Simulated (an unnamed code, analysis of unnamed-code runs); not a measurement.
# Capture and optical transitions at V_O (site 1) in TaAlO4 (C2/m) (+1/0), part 3 of 3

Aim: the energy curves of two charge states of V_O (site 1) in TaAlO4 (C2/m) along the line between their structures, and what follows for transitions and capture. Model: a cell of 144 host atoms with 1 O taken out, both states relaxed beforehand.

unnamed code; plane-wave PAW DFT, LDA; two charge states of a defect supercell on the line between their minima, with what follows for optical transitions and capture.

So far. Step 7 (The coupling): The largest couplings of the defect level to single states of the window: c7 (+2.05 eV) 0.020, v5 (-2.65 eV) 0.015, v3 (-2.56 eV) 0.012, v7 (-2.67 eV) 0.0078, c8 (+2.06 eV) 0.0073. Step 8 (Masses of the carriers): Second differences of the edge levels at 0.03 Å⁻¹, averaged as inverse masses over directions and degenerate bands, give 1.16 mₑ for electrons and 2.57 mₑ for holes (no spin–orbit coupling). They enter the Sommerfeld factor and the thermal velocity alone.

### 9. Capture of an electron, charge +1 to 0

Level of this step: capture-carriers on LDA curves and coupling: multiphonon capture in one effective mode (unnamed code).

The curves, the energy released (gap less level) and the coupling give the rate of capture by emission of many phonons. The lines are broadened by 0.8 of the final state's quantum from a parabola through all points (the command fits its own curves, starred points included); the degeneracy counts equivalent final structures from the two point groups.

cc1.electron.yaml

```yaml
curves:
  runs:
    initial: [cc1.qp1_M1.lm0.5.run, cc1.qp1_M1.lm0.25.run, cc1.qp1_M1.l0.run, cc1.qp1_M1.l0.25.run, cc1.qp1_M1.l0.5.run, cc1.qp1_M1.l0.75.run, cc1.qp1_M1.l1.run, cc1.qp1_M1.l1.25.run, cc1.qp1_M1.l1.5.run]
    final: [cc1.q0.lm0.5.run, cc1.q0.lm0.25.run, cc1.q0.l0.run, cc1.q0.l0.25.run, cc1.q0.l0.5.run, cc1.q0.l0.75.run, cc1.q0.l1.run, cc1.q0.l1.25.run, cc1.q0.l1.5.run]
energy_released: "1.518 eV"
coupling: 4.6e-05
coupling_at: final
degeneracy: 1
carrier:
  effective_mass: 1.165
  charge_ratio: -1
  epsilon: 10.87
temperatures: [100, 150, 250, 300, 600, 700]
broadening: "19.2 meV"
```

Launch:

```sh
$ dft capture-carriers cc1.electron.yaml
```

Log:

```text
initial          Q = 3.1323 u^1/2 Å, phonon energy 0.02612 eV, fitted to 0.00373 eV r.m.s.
final            Q = -0.0166 u^1/2 Å, phonon energy 0.02362 eV, fitted to 0.01957 eV r.m.s.
crossing         Q = 5.3416 u^1/2 Å, 0.3983 eV over the initial minimum, past the computed points
off the line     0.0000 u^1/2 Å at the most
volume           1653.77 Å^3
   T (K)   rate (1/s)   Sommerfeld   C (cm^3/s)     σ (cm^2)
   100.0     1.2074e1     2.7973e1   5.5856e-19   8.9408e-26
   150.0     6.6241e1     2.2840e1   2.5021e-18   3.2701e-25
   250.0     1.9212e3     1.7692e1   5.6213e-17   5.6908e-24
   300.0     7.4918e3     1.6151e1   2.0011e-16   1.8493e-23
   600.0     8.5968e5     1.1426e1   1.6245e-14   1.0615e-21
   700.0     1.9949e6     1.0581e1   3.4909e-14   2.1120e-21
note: cc1.qp1_M1.lm0.5.run: stability_check_not_made
note: cc1.qp1_M1.lm0.25.run: stability_check_not_made
note: cc1.qp1_M1.l0.run: stability_check_not_made
note: cc1.qp1_M1.l0.25.run: stability_check_not_made
note: cc1.qp1_M1.l0.5.run: stability_check_not_made
note: cc1.qp1_M1.l0.75.run: stability_check_not_made
note: cc1.qp1_M1.l1.run: stability_check_not_made
note: cc1.qp1_M1.l1.25.run: stability_check_not_made
note: cc1.qp1_M1.l1.5.run: stability_check_not_made
note: cc1.q0.l0.run: the other state has another charge; in a polar crystal, type polar_host for the relaxation beyond the cell
```

It took 0.52 s on 4 threads of Arm Neoverse V1, shared host.

With curves fitted to degree 4 the command refused:

```text
Error: invalid value for `curves`: the final curve: the fitted polynomial of degree 4 falls without bound. Take an even degree from 2, another one if this is even, or add points further out
```

The fitted parabolas miss points or take in starred ones, and a rate that needs many phonons depends steeply on them.

### 10. Capture of a hole, charge 0 to +1

The curves, the energy released (the level) and the coupling give the rate of capture by emission of many phonons. The lines are broadened by 0.8 of the final state's quantum from a parabola through all points (the command fits its own curves, starred points included); the degeneracy counts equivalent final structures from the two point groups.

cc1.hole.yaml

```yaml
curves:
  runs:
    initial: [cc1.q0.lm0.5.run, cc1.q0.lm0.25.run, cc1.q0.l0.run, cc1.q0.l0.25.run, cc1.q0.l0.5.run, cc1.q0.l0.75.run, cc1.q0.l1.run, cc1.q0.l1.25.run, cc1.q0.l1.5.run]
    final: [cc1.qp1_M1.lm0.5.run, cc1.qp1_M1.lm0.25.run, cc1.qp1_M1.l0.run, cc1.qp1_M1.l0.25.run, cc1.qp1_M1.l0.5.run, cc1.qp1_M1.l0.75.run, cc1.qp1_M1.l1.run, cc1.qp1_M1.l1.25.run, cc1.qp1_M1.l1.5.run]
energy_released: "2.588 eV"
coupling: 0.00844
coupling_at: initial
degeneracy: 1
carrier:
  effective_mass: 2.572
  charge_ratio: 0
  epsilon: 10.87
temperatures: [150, 200, 300, 400, 600, 700]
broadening: "20.9 meV"
```

Launch:

```sh
$ dft capture-carriers cc1.hole.yaml
```

Log:

```text
initial          Q = 3.1617 u^1/2 Å, phonon energy 0.02362 eV, fitted to 0.01957 eV r.m.s.
final            Q = 0.0128 u^1/2 Å, phonon energy 0.02612 eV, fitted to 0.00373 eV r.m.s.
[...]
off the line     0.0000 u^1/2 Å at the most
volume           1653.77 Å^3
   T (K)   rate (1/s)   Sommerfeld   C (cm^3/s)     σ (cm^2)
   150.0    5.1995e-2     1.0000e0   8.5988e-23   1.6698e-29
   200.0     3.6051e0     1.0000e0   5.9620e-21   1.0027e-27
   300.0     2.4021e3     1.0000e0   3.9724e-18   5.4547e-25
   400.0     1.8240e5     1.0000e0   3.0164e-16   3.5871e-23
   600.0     2.9323e7     1.0000e0   4.8493e-14   4.7085e-21
   700.0     1.4116e8     1.0000e0   2.3345e-13   2.0986e-20
note: cc1.qp1_M1.lm0.5.run: stability_check_not_made
note: cc1.qp1_M1.lm0.25.run: stability_check_not_made
note: cc1.qp1_M1.l0.run: stability_check_not_made
note: cc1.qp1_M1.l0.25.run: stability_check_not_made
note: cc1.qp1_M1.l0.5.run: stability_check_not_made
note: cc1.qp1_M1.l0.75.run: stability_check_not_made
note: cc1.qp1_M1.l1.run: stability_check_not_made
note: cc1.qp1_M1.l1.25.run: stability_check_not_made
note: cc1.qp1_M1.l1.5.run: stability_check_not_made
note: cc1.qp1_M1.l1.run: the other state has another charge; in a polar crystal, type polar_host for the relaxation beyond the cell
```

It took 0.54 s on 4 threads.

The same call with one choice changed, at 300 K:

| change | C (cm³/s) | ratio to the first |
| --- | --- | --- |
| none | 3.97e-18 | 1 |
| a broadening of 0.1 phonon quanta (wrong on purpose) | 3.43e-18 | 0.86 |
| the coupling taken at the final minimum (wrong on purpose) | 1.59e-17 | 4.0 |
| 2.788 eV released, off the level's value on purpose (wrong on purpose) | 5.06e-20 | 0.013 |

With curves fitted to degree 4 the command refused:

```text
Error: invalid value for `curves`: the initial curve: the fitted polynomial of degree 4 falls without bound. Take an even degree from 2, another one if this is even, or add points further out
```

The fitted parabolas miss points or take in starred ones, and a rate that needs many phonons depends steeply on them.

### 11. Outcome

```json
{
  "level (plus 1/0) above the valence top": "2.59 eV",
  "ΔQ": "3.15 amu½ Å",
  "relaxation energy of charge plus 1": "0.81 eV",
  "relaxation energy of charge 0": "0.71 eV",
  "effective phonon of charge 0": "25 meV",
  "Huang–Rhys factor of charge 0": "28.9",
  "vertical level, plus 1 to 0": "3.57 eV above the valence top",
  "vertical level, 0 to plus 1": "1.51 eV above the valence top",
  "coupling to the filled band states v2 v3": "0.0084 eV amu⁻½ Å⁻¹",
  "coupling to the empty band states c2": "4.6e-5 eV amu⁻½ Å⁻¹"
}
```

**Reading.** A change of charge +1/0 moves the atoms by ΔQ = 3.15 amu½ Å and the cell's lattice takes up 0.81 eV (charge +1) and 0.71 eV (charge 0). From the lower to the upper state's minimum the largest moves are about 0.26 Å, by Al15, 1.7 Å from the defect's centre. From the cell's curves alone, an electron falling from the conduction bottom emits at 0.81 eV, and lifting it back takes 2.33 eV. For 0 to +1, the corrected one-particle levels (2.48 and 0.61 eV) miss the vertical level from total energies (1.51 eV) by up to 0.97 eV; LDA's curvature in the occupation and the error of the finite-size corrections both go into that miss. With the corrections the emission is 0.53 eV, not 0.81: the difference comes from what the ions beyond the cell would take up later and the corrections and alignments at the two structures. Along this line the defect level barely couples to the empty band states taken, so the printed electron coefficient (2.0e-16 cm³/s at 300 K) isn't taken as a result: other states of the band, or modes off this line, can couple more. The command's parabolas miss the computed points by half a phonon quantum or more, or take in starred points, so crossing and rate of the hole are rough. Capture of a hole releases 2.59 eV, and the run prints C = 4.0e-18 cm³/s at 300 K. It leaves out the ions beyond the cell, which in this polar host take up energy too and can raise a small rate by many orders of magnitude, so no verdict rests on it. One coordinate stands for all modes. Where the curves cross high up or not at all, a rate falls steeply with the energy released, so the functional's gap error can move it by orders of magnitude. Ions beyond the cell can't answer the change of charge, so relaxation energies and S on the line, which come from uncorrected cell energies, are too small in ionic hosts, in small cells by a factor that can pass two. The runs told in this session's steps took 36 min of wall time together, on 4 threads. What this leaves open: sampling at the zone centre alone can move energies of charged and open-shell states by tenths of an eV or more in cells of this size; LDA makes the gap too small and tends to spread out bound carriers; spin–orbit coupling, which can matter with heavy atoms, is left out.

[Logs are printed without paths, hosts, clocks, repeated set-up lines and the standing remarks that a program may print on its own settings, such as how far it seeks lower states.]

[Hosts, paths, dates, database ids (printed as entryN), source tags and the programs' standing remarks are cut or masked in the printed files.]

[For some hosts the program warned that the k-mesh of the response run may be too coarse for force constants and the static dielectric constant; such warnings are not shown here.]
